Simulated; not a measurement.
**I_F (0) in a 54-atom cell of LiF (Fm-3m)**

Aim: the structure, spin and electronic states of I_F in LiF (Fm-3m) with charge 0. The model is a cell of 54 host atoms with 1 F taken out and 1 I put in.

Method: plane-wave PAW DFT, PBEsol and HSE06; relaxation and single points of a defect supercell.

## (1) Set-up

The cell holds 54 atoms: 27 Li, 26 F and 1 I. Cell: a = 8.499 Å, b = 8.499 Å, c = 8.499 Å, α = 60.0°, β = 60.0°, γ = 60.0°. It derives from LiF (space group Fm-3m). Nearest the centre at fractional (0.500, 0.500, 0.500): I28 at 0.00 Å, Li29 at 2.00 Å, Li35 at 2.00 Å, Li51 at 2.00 Å, Li47 at 2.00 Å, Li45 at 2.00 Å, Li33 at 2.00 Å, F12 at 2.83 Å.

Coordinates:

```xyz
54
Lattice="0.0000 6.0099 6.0099 6.0099 0.0000 6.0099 6.0099 6.0099 0.0000" Properties=species:S:1:pos:R:3 pbc="T T T"
Li    0.0000    0.0000    0.0000
F     2.0033    2.0033    2.0033
Li    2.0033    2.0033    0.0000
F     4.0066    4.0066    2.0033
Li    4.0066    4.0066    0.0000
F     6.0099    6.0099    2.0033
Li    2.0033    0.0000    2.0033
F     4.0066    2.0033    4.0066
Li    4.0066    2.0033    2.0033
F     6.0099    4.0066    4.0066
Li    6.0099    4.0066    2.0033
F     8.0132    6.0099    4.0066
Li    4.0066    0.0000    4.0066
F     6.0099    2.0033    6.0099
Li    6.0099    2.0033    4.0066
F     8.0132    4.0066    6.0099
Li    8.0132    4.0066    4.0066
F    10.0165    6.0099    6.0099
Li    0.0000    2.0033    2.0033
F     2.0033    4.0066    4.0066
Li    2.0033    4.0066    2.0033
F     4.0066    6.0099    4.0066
Li    4.0066    6.0099    2.0033
F     6.0099    8.0132    4.0066
Li    2.0033    2.0033    4.0066
F     4.0066    4.0066    6.0099
Li    4.0066    4.0066    4.0066
I     6.0099    6.0099    6.0099
Li    6.0099    6.0099    4.0066
F     8.0132    8.0132    6.0099
Li    4.0066    2.0033    6.0099
F     6.0099    4.0066    8.0132
Li    6.0099    4.0066    6.0099
F     8.0132    6.0099    8.0132
Li    8.0132    6.0099    6.0099
F    10.0165    8.0132    8.0132
Li    0.0000    4.0066    4.0066
F     2.0033    6.0099    6.0099
Li    2.0033    6.0099    4.0066
F     4.0066    8.0132    6.0099
Li    4.0066    8.0132    4.0066
F     6.0099   10.0165    6.0099
Li    2.0033    4.0066    6.0099
F     4.0066    6.0099    8.0132
Li    4.0066    6.0099    6.0099
F     6.0099    8.0132    8.0132
Li    6.0099    8.0132    6.0099
F     8.0132   10.0165    8.0132
Li    4.0066    4.0066    8.0132
F     6.0099    6.0099   10.0165
Li    6.0099    6.0099    8.0132
F     8.0132    8.0132   10.0165
Li    8.0132    8.0132    8.0132
F    10.0165   10.0165   10.0165
```

Screening for the image-charge correction: ε∞ = 2.09, ε0 = 9.46, from a response run on this crystal (DFPT, PBEsol) at that run's own cell.

The cell's shortest repeat is 8.5 Å.

## (2) Relaxation, PBEsol

Random displacements of about 0.05 Å break the site symmetry at the start, so that the relaxation can reach a distorted minimum if there is one. Forces are taken at one point at (¼, ¼, ¼).

The input, q0.relax/input.yaml:

```yaml
crystal:
  lattice:
    - [0.0, 2.00329385, 2.00329385]
    - [2.00329385, 0.0, 2.00329385]
    - [2.00329385, 2.00329385, 0.0]
  atoms:
    - { symbol: Li, position: [0.0, 0.0, 0.0] }
    - { symbol: F, position: [0.5, 0.5, 0.5] }
  supercell: [3, 3, 3]
  defects: [{ substitution: { at: 27, symbol: I } }]
basis:
  ecutwfc: 420
  xc_grid: 2
hamiltonian:
  xc: pbesol
  pseudopotentials: { kind: paw, paw: { folder: soft_1 }, xc_functional: pbe }
kpoints:
  mp_grid: { grid: [1, 1, 1], shift: [0.25, 0.25, 0.25] }
scf:
  occupations: { method: fixed }
  max_iter: 60
output:
  forces: true
  charged_corrections:
    epsilon: 2.09
    static_epsilon: 9.46
    defect_position: [0.5, 0.5, 0.5]
relax:
  f_tol: 0.02
  max_steps: 60
  random_displacement: { amplitude: 0.05, seed: 5048 }
checkpoint:
  write: "../q0.relax.run"
  compress: false
  write_wavefunctions: true
  write_every: 100000
```

Started as:

```
dft run input.yaml --threads 4 --pin off --max-ram 14131MiB --backend cpu --events-out ev --progress --plain --runs-dir out
```

Numbers of over 12 decimals in the logs are rounded to 6 here.

The program printed:

```text
[... repeated set-up lines and file paths are left out, and long positions are rounded to six places ...]
Engine: dft, aarch64-unknown-linux-gnu
Pseudopotentials: kind: paw
Pseudopotential: Li, paw, valence charge 3, recommended cutoff 420 eV (normal), soft_1/Li.paw
Pseudopotential: F, paw, valence charge 7, recommended cutoff 420 eV (normal), soft_1/F.paw
Pseudopotential: I, paw, valence charge 17, recommended cutoff 420 eV (normal), soft_1/I.paw
Functional definition: PBEsol
  exchange = pbesol_x
  correlation = pbesol_c
Crystal: 54 atoms, lattice volume = 434.138 Å³
Basis set: ecut = 420 eV, 8441 PW (Γ), exchange–correlation on 120×120×120 points (8 copies of the dense FFT grid, shifted against one another)
Bands: 194, of which v1, the nominal top of the filled ones, is band 140 counted from 1 (139 counted from 0)
Symmetry: 1 space group operations
k-points: 1
Non-local potential: Li, projectors of the file, l = 0: 3, l = 1: 2, l = 2: 1
Non-local potential: F, projectors of the file, l = 0: 2, l = 1: 2, l = 2: 1
Non-local potential: I, projectors of the file, l = 0: 2, l = 1: 2, l = 2: 2, l = 3: 1
PAW form: soft (Blöchl's): semilocal exchange-correlation on the pseudo side does not see the compensation charge
PAW frozen core: F, regenerated for the run's functional, and the local potential with it (the file was generated under x = pbe(κ = 0.804, μ = 0.219515), c = pbe(β = 0.066725))
PAW frozen core: I, regenerated for the run's functional, and the local potential with it (the file was generated under x = pbe(κ = 0.804, μ = 0.219515), c = pbe(β = 0.066725))
PAW one-centre angular grid: Li, 110 points (default); XC on 64 Gauss nodes
PAW one-centre angular grid: F, 110 points (default); XC on 64 Gauss nodes
PAW one-centre angular grid: I, 590 points (default); XC on 64 Gauss nodes
Initial density: superposition of atomic densities (chi_scale 0.1, normalization cell, long waves kept (reshape's long-wave potential 0.29 eV rms))
Initial wavefunctions: pseudopotential atomic-orbital guess
Functional: x = pbesol(κ = 0.804, μ = 0.123457), c = pbesol(β = 0.046)
SCF iter   1: F=—  HF=-33807.567576 eV  |F-HF|=—  |Δ(HF+E_count)|=         —  Δρ=8.43e-2  dr2=4.00e1  ethr=3.10e-3  ⟨swp⟩=7.0  Hψ=674  notcnv=0  defer=51
preconditioner: auto → Resta (q_TF=auto, 2.536 Å⁻¹)  ε∞=3.0  [insulator: Δε(μ)=5.486 eV  Ē_g=18.719 eV  n_scr=112 (ndim 8)  ℏωp=26.2 eV  f_vac=0.000  ε∞_Penn≈3.0]
SCF iter   2: F=—  HF=-33798.684933 eV  |F-HF|=—  |Δ(HF+E_count)|=    8.88e0  Δρ=4.06e-2  dr2=8.56e0  ethr=3.10e-3  ⟨swp⟩=4.0  Hψ=352  notcnv=0  defer=51
SCF iter   3: F=—  HF=-33796.941327 eV  |F-HF|=—  |Δ(HF+E_count)|=    1.74e0  Δρ=1.73e-2  dr2=1.53e0  ethr=3.06e-3  ⟨swp⟩=4.0  Hψ=236  notcnv=0  defer=50
SCF iter   4: F=—  HF=-33796.518608 eV  |F-HF|=—  |Δ(HF+E_count)|=   4.23e-1  Δρ=3.81e-3  dr2=6.42e-2  ethr=5.45e-4  ⟨swp⟩=3.0  Hψ=299  notcnv=0  defer=50
SCF iter   5: F=—  HF=-33796.528693 eV  |F-HF|=—  |Δ(HF+E_count)|=   1.01e-2  Δρ=1.59e-3  dr2=7.55e-3  ethr=2.29e-5  ⟨swp⟩=3.0  Hψ=287  notcnv=0  defer=52
SCF iter   6: F=—  HF=-33796.529364 eV  |F-HF|=—  |Δ(HF+E_count)|=   6.71e-4  Δρ=9.23e-4  dr2=2.18e-3  ethr=2.70e-6  ⟨swp⟩=2.0  Hψ=258  notcnv=0  defer=52
SCF iter   7: F=—  HF=-33796.528762 eV  |F-HF|=—  |Δ(HF+E_count)|=   6.03e-4  Δρ=1.28e-4  dr2=7.31e-5  ethr=7.78e-7  ⟨swp⟩=2.0  Hψ=253  notcnv=0  defer=52
SCF iter   8: F=-33796.528802 eV  HF=-33796.528804 eV  |F-HF|=1.09e-6  |Δ(HF+E_count)|=   4.20e-5  Δρ=3.17e-5  dr2=3.51e-6  ethr=3.57e-9  ⟨swp⟩=4.0  Hψ=560  notcnv=0
SCF 1 converged in 8 iterations: F = -33796.528802 eV  dr2 = 3.51e-6
  greatest PAW one-centre occupation: 1.000 electrons in one spin orbital (limit 2), on the Li atom at site 50 (counted from 0), in its partial waves of l = 0
relax step   1: F+E_penalty+E_count = -33796.52880245 eV  Δ(F+E_penalty+E_count) = +0.000e0 eV  max|allowed force component| = 7.110e0 eV/Å  Δτ_max = 0.0000 Å  (8 SCF iters, dr2 threshold 1.00e-5 eV, accepted)
[... the SCF cycles and remarks between the steps are left out from here to the last step ...]
relax step   2: F+E_penalty+E_count = -33801.13908268 eV  Δ(F+E_penalty+E_count) = -4.610e0 eV  max|allowed force component| = 2.971e0 eV/Å  Δτ_max = 0.1952 Å  (6 SCF iters, dr2 threshold 1.00e-4 eV, accepted)
relax step   3: F+E_penalty+E_count = -33802.79033440 eV  Δ(F+E_penalty+E_count) = -1.651e0 eV  max|allowed force component| = 1.556e-1 eV/Å  Δτ_max = 0.2000 Å  (7 SCF iters, dr2 threshold 1.00e-4 eV, accepted)
relax step   4: F+E_penalty+E_count = -33802.83091765 eV  Δ(F+E_penalty+E_count) = -4.058e-2 eV  max|allowed force component| = 1.839e-2 eV/Å  Δτ_max = 0.1225 Å  (6 SCF iters, dr2 threshold 1.51e-6 eV, accepted)
iter 1 solved again at ethr=2.08e-10 eV; its pass at ethr=3.10e-3 eV (dr2=5.82e-7 eV) is discarded
SCF iter   1: F=—  HF=-33802.831204 eV  |F-HF|=—  |Δ(HF+E_count)|=         —  Δρ=1.51e-5  dr2=5.86e-7  ethr=2.08e-10  ⟨swp⟩=1.0  Hψ=457  notcnv=0  defer=52
SCF iter   2: F=—  HF=-33802.830918 eV  |F-HF|=—  |Δ(HF+E_count)|=   2.86e-4  Δρ=5.37e-6  dr2=9.29e-8  ethr=3.57e-11  ⟨swp⟩=2.0  Hψ=626  notcnv=0
SCF iter   3: F=-33802.830918 eV  HF=-33802.830918 eV  |F-HF|=3.73e-8  |Δ(HF+E_count)|=   6.70e-8  Δρ=3.02e-6  dr2=3.43e-8  ethr=3.32e-11  ⟨swp⟩=2.0  Hψ=484  notcnv=0
SCF 5 converged in 3 iterations: F = -33802.830918 eV  dr2 = 3.43e-8
relax step   5: F+E_penalty+E_count = -33802.83091787 eV  Δ(F+E_penalty+E_count) = -2.137e-7 eV  max|allowed force component| = 1.845e-2 eV/Å  Δτ_max = 0.0000 Å  (3 SCF iters, accepted)
NSCF: frozen V_eff on 1 k-points
the band table was solved once a step of the walk had ended and its energy, with any forces and stress, was formed, with the checks that follow a solve (939 applications of the Hamiltonian). They found nothing against the state; [...]
SCF converged after 3 iterations
Free energy (F): -33802.830918 eV
Harris-Foulkes:  -33802.830918 eV  (|F-HF|=3.73e-8)
Internal energy: -33802.830918 eV  (E = F + TS)
E sigma→0 (E₀):  -33802.830918 eV
Fermi energy:    4.531905 eV
--- Per-component energies (eV) ---
  E_band       = -3281.970216
  E_kinetic    = 5813.123845
  E_local      = -18383.743063  (includes V_loc(G=0)·N_el)
  E_nonlocal   = 1882.019996
  E_hartree    = 6553.404344
  E_xc         = -2356.920597
  E_vxc        = -3017.870306  (∫ρ·V_xc dr)
  E_paw        = -10478.440344  (= ΣΔE_a)
  E_vpaw       = -2682.331029  (= ΣTr[D̂ρ^β])
  E_aug_tail   = 0.023080  (compensation charges beyond the density's cutoff)
  E_ewald      = -16833.813823
  E_core_change = 1.515645  (= ΣΔE_core)
  E_smearing   = -0.000000  (= −TS)
  E_closure    = -0.000000  (closes the sum)
  Σ components = -33802.830918   (vs F -33802.830918, Δ=0.00e0)
--- Forces (eV/Å), atoms counted from 1 ---
  atom   1  Li    -0.00011498     0.00022091     0.00013886
  atom   2  F     -0.00092572     0.00206458    -0.00068279
  [... 7 atoms left out ...]
  atom  10  F     -0.00149372    -0.01303938    -0.01287592
  [... 13 atoms left out ...]
  atom  24  F     -0.00074146     0.00313458    -0.01577594
  [... 3 atoms left out ...]
  atom  28  I      0.00007589    -0.00317244    -0.00283581
  atom  29  Li     0.00527883     0.00213119     0.01363091
  [... 2 atoms left out ...]
  atom  32  F      0.00064897    -0.00366697     0.01388007
  atom  33  Li     0.00048832     0.01206811     0.00783929
  [... 1 atom left out ...]
  atom  35  Li    -0.01845444    -0.00619244    -0.00295931
  [... 9 atoms left out ...]
  atom  45  Li     0.01592092     0.00135248     0.00836132
  [... 1 atom left out ...]
  atom  47  Li     0.00096913    -0.00970174     0.00307223
  [... 3 atoms left out ...]
  atom  51  Li    -0.00593919     0.00040222    -0.01494482
  [... 3 atoms left out ...]
  max |Σ_I F_I| component: 9.47e-6 eV/Å
--- Band table (eV) ---
  k-point 0: bands = ["-38.5247", "-38.5236", "-38.5171", "-38.5088", [... 186 left out ...] "19.1903", "19.2486", "19.2672", "19.4209"]
--- Relaxed structure (5 steps of the walk, 5 accepted, 0 SCFs on fresh bases) ---
  F+E_penalty+E_count = -33802.83091787 eV   max|allowed force component| = 1.845e-2 eV/Å
  atoms:
    - { symbol: Li, position: [-0.000127, 0.000752, -0.000656] }
    - { symbol: F, position: [0.166440, 0.165732, 0.165706] }
    [... 7 atoms left out ...]
    - { symbol: F, position: [0.153374, 0.501997, 0.495948] }
    [... 13 atoms left out ...]
    - { symbol: F, position: [0.497712, 0.154031, 0.845595] }
    [... 3 atoms left out ...]
    - { symbol: I, position: [0.499622, 0.501965, 0.498323] }
    - { symbol: Li, position: [0.319480, 0.290976, 0.694646] }
    [... 2 atoms left out ...]
    - { symbol: F, position: [0.503135, 0.848408, 0.152133] }
    - { symbol: Li, position: [0.302032, 0.678472, 0.305916] }
    [... 1 atom left out ...]
    - { symbol: Li, position: [0.290413, 0.693731, 0.697109] }
    [... 9 atoms left out ...]
    - { symbol: Li, position: [0.708161, 0.303552, 0.306013] }
    [... 1 atom left out ...]
    - { symbol: Li, position: [0.694171, 0.317837, 0.694895] }
    [... 3 atoms left out ...]
    - { symbol: Li, position: [0.679355, 0.712296, 0.304222] }
    [... 3 atoms left out ...]
```

Elapsed: 21 s, on 4 threads of Arm Neoverse V1, shared host; peak memory 0.82 GiB; 76 s of CPU time.

The steps of the relaxation:

```
step  energy less that of the first step (eV)  largest force component (eV/Å)
   1                                   0.0000                          7.1104
   2                                  -4.6103                          2.9706
   3                                  -6.2615                          0.1556
   4                                  -6.3021                          0.0184
   5                                  -6.3021                          0.0185
```

The atoms that moved most (Å, from the sites as typed, ahead of the random displacement, the mean shift of all atoms taken out):

```
atom      dx      dy      dz  length
Li33  -0.094  -0.348  -0.117   0.379
Li51   0.099  -0.094   0.351   0.376
Li35   0.345  -0.070  -0.095   0.365
Li45  -0.344   0.090   0.071   0.362
Li29  -0.087   0.090  -0.338   0.360
Li47   0.076   0.340   0.072   0.355
 F32   0.003  -0.064   0.110   0.127
 F34   0.068  -0.010   0.104   0.124
```

The largest force component ends at 0.0185 eV/Å, within the tolerance of 0.02 eV/Å. The energy fell by 6.30 eV, counted from the randomly displaced start.

Neighbours of I28 at the end:

```
atom  distance (Å)
Li51         2.348
Li33         2.349
Li35         2.350
Li45         2.351
Li47         2.353
Li29         2.354
 F16         2.944
 F32         2.944
 F44         2.944
 F46         2.946
 F34         2.947
 F26         2.947
 F30         2.950
 F22         2.952
 F10         2.953
 F12         2.953
```

[end of part 1 of 2]

[Logs are printed without paths, hosts, clocks, repeated set-up lines and the standing remarks that a program may print on its own settings, such as how far it seeks lower states.]

[Hosts, paths, dates, database ids (printed as entryN), source tags and the programs' standing remarks are cut or masked in the printed files.]

[A defect's name tells the site on which it was built; relaxed atoms can leave that site.]

[For some hosts the program warned that the k-mesh of the response run may be too coarse for force constants and the static dielectric constant; such warnings are not shown here.]
